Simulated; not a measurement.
## In2Au (Fm-3m): vibrational entropy S against temperature, fitted and tested on a withheld row

The database entry behind the starting cell differs from later determinations by our own check (0.1 to 0.3 % short, probably kX units), so it need not match the best structure at ambient conditions.

System: In2Au (Fm-3m), 2 In and 1 Au in the cell. Cell as run: a = 4.623, b = 4.623, c = 4.623 Å, angles 60.0, 60.0, 60.0°, 3 atoms. From the study “Lattice dynamics of In2Au (Fm-3m)”.

Method: DFT PBEsol, scalar-relativistic, plane waves, PAW; PAW set soft_1. Settings shared by all rows: cutoff 420 eV, 12×12×12 k-mesh, 4×4×4 q-mesh, Methfessel-Paxton occupations, smearing width 0.2 eV, PAW set soft 1. The program's warnings: eigensolver not converged. The phonon runs are without spin polarisation, although the cell has an odd electron count. Spin-orbit coupling is left out, which can matter for the heavy elements here. A phonon run warned that its eigensolver left some bands unconverged in a pass. These are harmonic frequencies at zero temperature: anharmonic shifts, linewidths and thermal expansion are left out.

Harmonic thermodynamic functions per atom, from the density of states. Interpolated from a 4×4×4 q mesh.

Computed values, one withheld:

| temperature (K) | vibrational entropy S (J/mol-atom/K) |
| --- | --- |
| 0 | 0.00 |
| 50 | 9.11 |
| 100 | 21.53 |
| 200 | 37.28 |
| 300 | 47.09 |
| 400 | 54.16 |
| 500 | 59.68 |
| 600 | 64.20 |
| 700 | ? |
| 800 | 71.35 |
| 900 | 74.28 |
| 1000 | 76.90 |

Q: Choose a law, fit it, and give the withheld vibrational entropy S (temperature = 700 K).

**Law.** At high temperature the harmonic entropy is S = 3R [ln(T/θ₀) + 1] + b/T², with kθ₀ the geometric mean of ħω, so S − 3R ln T is a straight line in 1/T² (3R = 24.943 J/(mol K), T in K). Only rows from 300 K up are used. In symbols, S − 3R ln T = c0 + c1 (10⁴/T²), with vibrational entropy S in J/mol-atom/K.

**Fit.** Least squares on 7 rows: the means are 0.0399084 for 10⁴/T² and -95.3355 for S − 3R ln T; the sums about the means are Sxx = 0.00797109 and Sxy = 0.0172483. So c1 = Sxy/Sxx = 2.1639 and c0 = -95.3355 − c1 × 0.0399084 = -95.4219.

| temperature (K) | 10⁴/T² | S − 3R ln T | computed | fit | computed − fit |
| --- | --- | --- | --- | --- | --- |
| 300 | 0.11111 | -95.1817 | 47.09 | 47.090 | 0.000 |
| 400 | 0.0625 | -95.2875 | 54.16 | 54.161 | -0.001 |
| 500 | 0.04 | -95.3335 | 59.68 | 59.678 | 0.002 |
| 600 | 0.027778 | -95.3612 | 64.20 | 64.199 | 0.001 |
| 800 | 0.015625 | -95.3869 | 71.35 | 71.349 | 0.001 |
| 900 | 0.012346 | -95.3949 | 74.28 | 74.280 | 0.000 |
| 1000 | 0.01 | -95.4029 | 76.90 | 76.903 | -0.003 |

The intercept is 3R (1 − ln θ₀), so θ₀ = exp(1 − c0/3R) = 125 K, or 86.6 cm⁻¹.

**Prediction.** At temperature = 700 K, 10⁴/T² = 0.020408, the fit gives S − 3R ln T = -95.3777, so the law predicts 68.028 J/mol-atom/K. The computed value is 68.03 J/mol-atom/K, within one unit of its last digit of the prediction. The row lies between fitted rows, so this is an interpolation.

Measured cost: 12 min on 4 threads of Arm Neoverse V2, shared host (DFPT phonons, PBEsol, In2Au, 3 atoms, k-mesh 12×12×12, cutoff 420 eV, q-mesh 4×4×4).

[Hosts, paths, dates, database ids (printed as entryN), source tags and the programs' standing remarks are cut or masked in the printed files.]
